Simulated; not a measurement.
# The hydrogen interstitial H_i (antibonding, by P) in BP (F-43m) at charge 0

Wanted: the geometry of H_i (antibonding, by P) at charge 0 in BP (F-43m), and the states that it brings. We take a cell of 54 host atoms with 1 H put in.

Calculated with an electronic-structure code; plane-wave PAW DFT, r2SCAN and HSE06; relaxation and single points of a defect supercell.

Report form: the programs' logs are mostly left out.

In doubt: a hybrid run on one k-point (step 3), which bears on gaps, levels and energies.

## (1) Set-up

The cell holds 55 atoms: 27 B, 27 P and 1 H. Its edges and angles: a = 9.623 Å, b = 9.623 Å, c = 9.623 Å, α = 60.0°, β = 60.0°, γ = 60.0°. It derives from BP (space group F-43m). Nearest the centre at fractional (0.189, 0.523, 0.523): H55 at 0.00 Å, P10 at 1.43 Å, B17 at 2.01 Å, B29 at 2.01 Å, B33 at 2.01 Å, P46 at 2.20 Å, P8 at 2.20 Å, P4 at 2.20 Å.

As a file:

```xyz
55
Lattice="0.0000 6.8046 6.8046 6.8046 0.0000 6.8046 6.8046 6.8046 0.0000" Properties=species:S:1:pos:R:3 pbc="T T T"
B     0.0000    0.0000    0.0000
P     3.4023    3.4023    3.4023
B     2.2682    2.2682    0.0000
P     5.6705    5.6705    3.4023
B     4.5364    4.5364    0.0000
P     7.9386    7.9386    3.4023
B     2.2682    0.0000    2.2682
P     5.6705    3.4023    5.6705
B     4.5364    2.2682    2.2682
P     7.9386    5.6705    5.6705
B     6.8046    4.5364    2.2682
P    10.2068    7.9386    5.6705
B     4.5364    0.0000    4.5364
P     7.9386    3.4023    7.9386
B     6.8046    2.2682    4.5364
P    10.2068    5.6705    7.9386
B     9.0727    4.5364    4.5364
P    12.4750    7.9386    7.9386
B     0.0000    2.2682    2.2682
P     3.4023    5.6705    5.6705
B     2.2682    4.5364    2.2682
P     5.6705    7.9386    5.6705
B     4.5364    6.8046    2.2682
P     7.9386   10.2068    5.6705
B     2.2682    2.2682    4.5364
P     5.6705    5.6705    7.9386
B     4.5364    4.5364    4.5364
P     7.9386    7.9386    7.9386
B     6.8046    6.8046    4.5364
P    10.2068   10.2068    7.9386
B     4.5364    2.2682    6.8046
P     7.9386    5.6705   10.2068
B     6.8046    4.5364    6.8046
P    10.2068    7.9386   10.2068
B     9.0727    6.8046    6.8046
P    12.4750   10.2068   10.2068
B     0.0000    4.5364    4.5364
P     3.4023    7.9386    7.9386
B     2.2682    6.8046    4.5364
P     5.6705   10.2068    7.9386
B     4.5364    9.0727    4.5364
P     7.9386   12.4750    7.9386
B     2.2682    4.5364    6.8046
P     5.6705    7.9386   10.2068
B     4.5364    6.8046    6.8046
P     7.9386   10.2068   10.2068
B     6.8046    9.0727    6.8046
P    10.2068   12.4750   10.2068
B     4.5364    4.5364    9.0727
P     7.9386    7.9386   12.4750
B     6.8046    6.8046    9.0727
P    10.2068   10.2068   12.4750
B     9.0727    9.0727    9.0727
P    12.4750   12.4750   12.4750
H     7.1123    4.8441    4.8441
```

Screening for the image-charge correction: ε∞ = 9.31, ε0 = 9.42, computed on the host (DFPT, PBEsol, on the r2SCAN cell), and a cell off the functional's own equilibrium shifts the ionic part.

The cell's shortest repeat is 9.6 Å.

The run is spin-polarised, with the moment locked to 1 μB.

## (2) Geometry, r2SCAN

Each atom starts 0.05 Å or so off its site in a random direction: a symmetric start keeps its symmetry, and would miss off-centre moves and Jahn–Teller distortions. Forces are taken on a 2×2×2 shifted mesh. The electron count is odd, so at least one spin is unpaired; this run locks the moment at 1 μB.

q0_M1.relax/input.yaml

```yaml
crystal:
  lattice:
    - [0.0, 2.26818541, 2.26818541]
    - [2.26818541, 0.0, 2.26818541]
    - [2.26818541, 2.26818541, 0.0]
  atoms:
    - { symbol: B, position: [0.0, 0.0, 0.0] }
    - { symbol: P, position: [0.75, 0.75, 0.75] }
  supercell: [3, 3, 3]
  defects:
    - { interstitial: { symbol: H, position: [0.189277, 0.522611, 0.522611] } }
basis:
  ecutwfc: 500
  xc_grid: 2
hamiltonian:
  xc: r2scan
  pseudopotentials: { kind: paw, paw: { folder: soft_1 } }
kpoints:
  mp_grid: { grid: [2, 2, 2], shift: [0.5, 0.5, 0.5] }
magnetization:
  spin_polarized: true
  initial_magnetization: 1
  spin_locking: { lock_magnetization: hard }
scf:
  occupations: { method: fixed }
  max_iter: 60
output:
  forces: true
  charged_corrections:
    epsilon: 9.31
    static_epsilon: 9.42
    defect_position: [0.189277, 0.522611, 0.522611]
relax:
  f_tol: 0.02
  max_steps: 60
  random_displacement: { amplitude: 0.05, seed: 8337 }
checkpoint:
  write: "../q0_M1.relax.run"
  compress: false
  write_wavefunctions: true
  write_every: 100000
```

The run is started by

```bash
> dft run input.yaml --threads 8 --pin off --max-ram 18841MiB --backend cpu --events-out ev --progress --plain --runs-dir out
```

It took 4.1 min on 8 threads of Arm Neoverse V1, shared host; peak memory 5.5 GiB.

Step by step:

| step | energy less that of the first step (eV) | largest force component (eV/Å) |
| --- | --- | --- |
| 1 | 0.0000 | 1.6132 |
| 2 | -1.2936 | 0.7670 |
| 3 | -1.6888 | 0.2131 |
| 4 | -1.7098 | 0.0259 |
| 5 | -1.7098 | 0.0263 |
| 6 | -1.7099 | 0.0159 |
| 7 | -1.7100 | 0.0069 |

The atoms that moved most (Å, from the sites as typed, ahead of the random displacement, the mean shift of all atoms taken out):

| atom | dx | dy | dz | length |
| --- | --- | --- | --- | --- |
| H55 | -0.287 | -0.287 | -0.287 | 0.497 |
| B33 | 0.005 | 0.005 | 0.025 | 0.026 |
| B29 | 0.005 | 0.025 | 0.005 | 0.026 |
| B17 | 0.025 | 0.005 | 0.005 | 0.026 |
| B35 | 0.010 | 0.010 | 0.010 | 0.018 |
| B11 | 0.006 | 0.006 | -0.011 | 0.014 |
| B27 | -0.011 | 0.006 | 0.006 | 0.014 |
| B15 | 0.006 | -0.011 | 0.006 | 0.014 |

The largest force component ends at 0.0069 eV/Å, within the tolerance of 0.02 eV/Å. The energy fell by 1.71 eV, counted from the randomly displaced start.

Neighbours of H55 at the end:

| atom | distance (Å) |
| --- | --- |
| P10 | 1.937 |
| P46 | 1.975 |
| P8 | 1.975 |
| P4 | 1.976 |
| B17 | 2.272 |
| B33 | 2.272 |
| B29 | 2.272 |
| B15 | 2.300 |
| B11 | 2.300 |
| B27 | 2.300 |

## (3) Relaxing the atoms, HSE06

A change of functional changes the forces, most of all where a carrier localises, so the structure is relaxed again under HSE06.

The sampling is now one point at (¼, ¼, ¼).

q0_M1.hrelax/input.yaml

```yaml
crystal:
  checkpoint: "../q0_M1.relax.run"
  host: checkpoint
basis:
  ecutwfc: 420
  xc_grid: 2
hamiltonian:
  xc: hse06
  pseudopotentials: { kind: paw, paw: { folder: soft_1 } }
kpoints:
  mp_grid: { grid: [1, 1, 1], shift: [0.25, 0.25, 0.25] }
magnetization:
  spin_polarized: true
  initial_magnetization: 1
  spin_locking: { lock_magnetization: hard }
scf:
  occupations: { method: fixed }
  max_iter: 60
output:
  forces: true
  charged_corrections:
    epsilon: 9.31
    static_epsilon: 9.42
    defect_position: [0.189277, 0.522611, 0.522611]
relax:
  f_tol: 0.03
  max_steps: 40
  escape_saddle: false
checkpoint:
  write: "../q0_M1.hrelax.run"
  compress: false
  write_wavefunctions: true
  write_every: 100000
```

It took 3.7 min on 8 threads; peak memory 2.3 GiB; 28 min of CPU time.

The steps of the relaxation:

| step | energy less that of the first step (eV) | largest force component (eV/Å) |
| --- | --- | --- |
| 1 | 0.0000 | 0.1910 |
| 2 | -0.0140 | 0.0794 |
| 3 | -0.0183 | 0.0122 |

The atoms that moved most (Å):

| atom | dx | dy | dz | length |
| --- | --- | --- | --- | --- |
| H55 | -0.007 | -0.007 | -0.007 | 0.012 |
| B27 | 0.007 | 0.002 | 0.002 | 0.008 |
| B11 | 0.002 | 0.002 | 0.007 | 0.007 |
| B15 | 0.002 | 0.007 | 0.002 | 0.007 |
| B31 | 0.002 | 0.002 | 0.006 | 0.007 |
| B23 | 0.002 | 0.006 | 0.002 | 0.007 |
| B53 | 0.006 | 0.002 | 0.002 | 0.007 |
| B35 | 0.003 | 0.003 | 0.003 | 0.005 |

The largest force component ends at 0.0122 eV/Å, within the tolerance of 0.03 eV/Å. The energy fell by 0.02 eV.

Neighbours of H55 at the end:

| atom | distance (Å) |
| --- | --- |
| P10 | 1.945 |
| P46 | 1.971 |
| P8 | 1.971 |
| P4 | 1.971 |
| B17 | 2.278 |
| B33 | 2.278 |
| B29 | 2.278 |
| B15 | 2.286 |
| B11 | 2.286 |
| B27 | 2.286 |

## (4) Single point

Defect states can disperse in a cell of this size, so the energy is taken again at a 2×2×2 shifted mesh, on the relaxed structure. This run also reports how far each state near the gap is spread, and the spin density at the nuclei.

The sampling is now a 2×2×2 shifted mesh.

q0_M1.hyb/input.yaml

```yaml
crystal:
  checkpoint: "../q0_M1.hrelax.run"
  host: checkpoint
basis:
  ecutwfc: 420
  xc_grid: 2
hamiltonian:
  xc: hse06
  pseudopotentials: { kind: paw, paw: { folder: soft_1 } }
kpoints:
  mp_grid: { grid: [2, 2, 2], shift: [0.5, 0.5, 0.5] }
magnetization:
  spin_polarized: true
  initial_magnetization: 1
  spin_locking: { lock_magnetization: hard }
scf:
  occupations: { method: fixed }
  max_iter: 60
output:
  forces: true
  charged_corrections:
    epsilon: 9.31
    static_epsilon: 9.42
    defect_position: [0.189277, 0.522611, 0.522611]
  eigenvalues: true
  eigenstates: { localisation: true }
  populations: true
  efg: {}
  write_density: true
  write_potential: true
  volumetric_format: npy
checkpoint:
  read: "../q0_M1.hrelax.run"
  write: "../q0_M1.hyb.run"
  compress: false
  write_wavefunctions: false
  write_every: 100000
```

The job ended after 6.8 min (8 threads; peak memory 7.4 GiB; 51 min of CPU time).

Under HSE06 at a 2×2×2 shifted mesh the largest force component on this structure is 0.18 eV/Å, so it isn't at rest in these settings.

States next to the filling edge at the first k-point, on the run's own zero (eigenstates.tsv). The participation number counts the atoms that a state is spread over, of 55; bands count from 0.

| spin | band | energy (eV) | occupation | participation | largest share on | share |
| --- | --- | --- | --- | --- | --- | --- |
| down | 102 | 7.233 | 1.00 | 48.6 | B17 | 0.03 |
| down | 103 | 7.640 | 1.00 | 54.2 | B23 | 0.02 |
| down | 104 | 7.640 | 1.00 | 54.2 | B53 | 0.02 |
| down | 105 | 7.931 | 1.00 | 54.2 | B35 | 0.02 |
| down | 106 | 8.612 | 1.00 | 54.0 | B23 | 0.02 |
| down | 107 | 8.612 | 1.00 | 54.0 | B53 | 0.02 |
| down | 108 | 9.713 | 0.00 | 9.0 | H55 | 0.31 |
| down | 109 | 11.245 | 0.00 | 54.2 | P20 | 0.02 |
| down | 110 | 11.245 | 0.00 | 54.2 | P38 | 0.02 |
| down | 111 | 11.391 | 0.00 | 51.0 | P38 | 0.03 |
| down | 112 | 11.611 | 0.00 | 52.2 | P54 | 0.02 |
| up | 103 | 7.617 | 1.00 | 54.3 | B23 | 0.02 |
| up | 104 | 7.617 | 1.00 | 54.3 | B53 | 0.02 |
| up | 105 | 7.868 | 1.00 | 41.3 | H55 | 0.07 |
| up | 106 | 8.024 | 1.00 | 16.2 | H55 | 0.21 |
| up | 107 | 8.588 | 1.00 | 54.0 | B37 | 0.02 |
| up | 108 | 8.588 | 1.00 | 54.0 | B37 | 0.02 |
| up | 109 | 11.229 | 0.00 | 54.2 | P20 | 0.02 |
| up | 110 | 11.229 | 0.00 | 54.2 | P38 | 0.02 |
| up | 111 | 11.355 | 0.00 | 51.4 | P38 | 0.03 |
| up | 112 | 11.594 | 0.00 | 52.2 | P46 | 0.02 |
| up | 113 | 11.594 | 0.00 | 52.2 | P4 | 0.02 |

Under HSE06 at the first k-point of a 2×2×2 shifted mesh, the highest filled state is spin down, spread over 54 of 55 atoms, and the lowest empty one, 1.10 eV above it, is spin down, spread over 9 of 55 atoms.

Löwdin populations of the atoms near the centre, and their excess over far atoms of the same element, which can also hold differences between inequivalent host sites (the log counts sites from 0):

| atom | distance from the centre (Å) | electrons | excess |
| --- | --- | --- | --- |
| H55 | 0.51 | 0.965 | - |
| P10 | 1.44 | 4.313 | 0.012 |
| B33 | 2.03 | 3.629 | -0.007 |
| B17 | 2.03 | 3.629 | -0.007 |
| B29 | 2.03 | 3.629 | -0.007 |
| P8 | 2.19 | 4.312 | 0.011 |
| P46 | 2.19 | 4.312 | 0.011 |
| P4 | 2.20 | 4.312 | 0.011 |

The largest moments in the atoms' spheres: H55 0.40, B35 0.03, B53 0.03, B31 0.03, B23 0.03, B17 0.02 μB.

Isotropic hyperfine couplings from the contact spin densities (Fermi contact term with core polarisation, no dipolar part), the largest:

| atom | isotope | distance from the centre (Å) | contact spin density (e/Å³) | A (MHz) |
| --- | --- | --- | --- | --- |
| H55 | 1H | 0.51 | 1.49 | 988.0 |
| P46 | 31P | 2.19 | 0.424 | 113.9 |
| P4 | 31P | 2.20 | 0.424 | 113.8 |
| P8 | 31P | 2.19 | 0.424 | 113.8 |
| P10 | 31P | 1.44 | 0.338 | 90.8 |
| B53 | 11B | 4.14 | 0.161 | 34.1 |
| B23 | 11B | 4.14 | 0.160 | 34.1 |
| B31 | 11B | 4.14 | 0.160 | 34.1 |
| B35 | 11B | 3.42 | 0.158 | 33.5 |
| B17 | 11B | 2.03 | 0.135 | 28.7 |

Spin density in the ac plane at fractional y = 0.523, through the centre, with atoms of H within 0.45 Å of it.

Ten even steps from '0' (-0.01 e/Å³) to '9' (0.53 e/Å³), each cell a mean:
```
000000000000000000000000000
000000000000000000000000000
000000000000000000000000000
000000000000000000000000000
000000000000000000000000000
000000000000000000000000000
000000000000000000000000000
000000000000000000000000000
000000000000000000000000000
000000000000000000000000000
001331000000000000000000000
001595100000000000000000000
000376200000000000000000000
000022100000000000000000000
000000000000000000000000000
000000000000000000000000000
000000000000000000000000000
000000000000000000000000000
000000000000000000000000000
000000000000000000000000000
000000000000000000000000000
000000000000000000000000000
000000000000000000000000000
000000000000000000000000000
```
Columns run along a (9.6 Å), rows up along c (9.6 Å). Atoms in or near the plane, at fractional coordinates: H at (0.17, 0.50).

Valence density in the ac plane at fractional y = 0.523, through the centre, with atoms of H within 0.45 Å of it. It is the smooth field of the valence electrons, not physical close to the nuclei.

Ten even steps from '0' (0.59 × 1e-1 e/Å³) to '9' (9.31 × 1e-1 e/Å³), each cell a mean:
```
421135676421135776421135676
521014667521014667521014667
521001466531001466531001466
421000134420000134421000134
211000012221000012221000012
111000001111000001111000001
111122221111122221111122221
211235554211235554211235554
421135676421135676421135676
532124667521014667521014667
533343466531001466531001466
433695334421000134421000134
222377322221000012221000012
111133211111000001111000001
111123321111122221111122221
211235554211234554211235554
421135676421135676421135676
521014667521014667521014667
521001466531001466531001466
421000134420000134421000134
221000012220000012221000012
111000001111000001111000001
111122221111122221111122221
211235554211235554211235554
```
Columns run along a (9.6 Å), rows up along c (9.6 Å). Atoms in or near the plane, at fractional coordinates: H at (0.17, 0.50).

Electrostatic potential energy in the ac plane at fractional y = 0.523, through the centre, with atoms of H within 0.45 Å of it. With pseudopotentials it is smooth inside the atoms' cores, unlike the true potential.

Ten even steps from '_' (-33 eV) to '@' (11 eV), each cell a mean:
```
##@@@@@@%%++____--##@@@@@@%%++____--##@@@@@@%%==____--
++%%@@@@@@**..____==%%@@@@@@**::____==%%@@@@@@**::____
==%%@@@@@@%%**::..==%%@@@@@@%%**::..==%%@@@@@@%%**::..
##%%@@@@@@@@@@##**##%%@@@@@@@@@@##**##%%@@@@@@@@@@%%**
@@@@@@@@@@@@@@@@@@@@@@@@@@@@@@@@@@@@@@@@@@@@@@@@@@@@@@
@@@@@@@@@@@@@@@@@@@@@@@@@@@@@@@@@@@@@@@@@@@@@@@@@@@@@@
@@@@@@@@@@%%%%@@@@@@@@@@@@@@%%%%@@@@@@@@@@@@@@%%%%@@@@
@@@@@@@@%%**==++%%@@@@@@@@%%**==++%%@@@@@@@@%%**==++%%
##@@@@@@%%++____--##@@@@@@%%++____--##@@@@@@%%++..__--
++%%@@@@@@**..____==%%@@@@@@**::____==%%@@@@@@**::____
==##%%%%%%%%**::::==%%@@@@@@%%**::::==%%@@@@@@%%**--..
##%%%%**--**%%##**##%%@@@@@@@@@@##**##%%@@@@@@@@@@##**
@@@@@@%%++++%%@@@@@@@@@@@@@@@@@@@@@@@@@@@@@@@@@@@@@@@@
@@@@@@@@@@%%@@@@@@@@@@@@@@@@@@@@@@@@@@@@@@@@@@@@@@@@@@
@@@@@@@@@@%%%%@@@@@@@@@@@@@@%%%%@@@@@@@@@@@@@@%%%%@@@@
@@@@@@@@%%**==++##@@@@@@@@%%**==++%%@@@@@@@@%%**==++%%
##@@@@@@%%++____--##@@@@@@%%++..__--##@@@@@@%%==..__--
++%%@@@@@@**..____==%%@@@@@@**::____==%%@@@@@@**::____
==%%@@@@@@%%**::::==%%@@@@@@%%**::..==%%@@@@@@%%**::..
##%%@@@@@@@@@@##**##%%@@@@@@@@@@##**##%%@@@@@@@@@@##**
@@@@@@@@@@@@@@@@@@@@@@@@@@@@@@@@@@@@@@@@@@@@@@@@@@@@@@
@@@@@@@@@@@@@@@@@@@@@@@@@@@@@@@@@@@@@@@@@@@@@@@@@@@@@@
@@@@@@@@@@%%%%@@@@@@@@@@@@@@%%%%@@@@@@@@@@@@@@%%%%@@@@
@@@@@@@@%%**==++%%@@@@@@@@%%**==++%%@@@@@@@@%%**==++%%
```
Columns run along a (9.6 Å; values clipped at the 3rd and 97th percentile), rows up along c (9.6 Å). Atoms in or near the plane, at fractional coordinates: H at (0.17, 0.50).

From the caveats of place-levels on the HSE06 run of this state at a 2×2×2 shifted mesh, each cut to its opening words:

- charge 0 (1 μB): flagged: stability check not made

## (5) Outcome

```
charge                                                                 : 0
total moment                                                           : 1.00 μB, locked in the input
energy gained in the first finished relaxation of this state as set up : 1.71 eV, from the start as set up
largest displacement from the places given at the start (HSE06)        : 0.52 Å, counted against the far atoms
neighbours of H55 (HSE06)                                              : P 1.94, P 1.97, P 1.97, P 1.97, B 2.28, B 2.28, B 2.28, B 2.29, B 2.29, B 2.29 Å
highest filled state at the first k-point                              : spin down, spread over 54 of 55 atoms
lowest empty state at the first k-point                                : 1.10 eV above it, spin down, spread over 9 of 55 atoms
largest moment in an atom's sphere                                     : 0.40 μB on H55, 0.5 Å from the centre
```

In words: At charge 0 the cell relaxes by 1.71 eV from its start (a figure that depends in part on that start) in its first finished relaxation; after the last one (HSE06) atoms stand up to 0.52 Å from the places given at the start; at the first k-point the highest filled state is spread over 54 of 55 atoms and the lowest empty one lies 1.10 eV above it. place-levels (HSE06) holds charge 0 at 1 μB, and puts (+1/0) at 1.11 eV (no change of the lowest state) and (0/−1) at 0.99 eV (no change of the lowest state) above the valence top, with a gap of 1.87 eV. The energy fell by 1.710 eV from the randomly displaced start; against the sites as typed, H55 ends farthest off, by 0.50 Å, once the mean shift is taken out. Under HSE06, first to last step the energy falls by 0.018 eV; the largest move, 0.012 Å, is that of H55. Limits: force components of up to 0.18 eV/Å remain in a run at the final settings.

[Logs are printed without paths, hosts, clocks, repeated set-up lines and the standing remarks that a program may print on its own settings, such as how far it seeks lower states.]

[Hosts, paths, dates, database ids (printed as entryN), source tags and the programs' standing remarks are cut or masked in the printed files.]

[A defect's name tells the site on which it was built; relaxed atoms can leave that site.]

[For some hosts the program warned that the k-mesh of the response run may be too coarse for force constants and the static dielectric constant; such warnings are not shown here.]
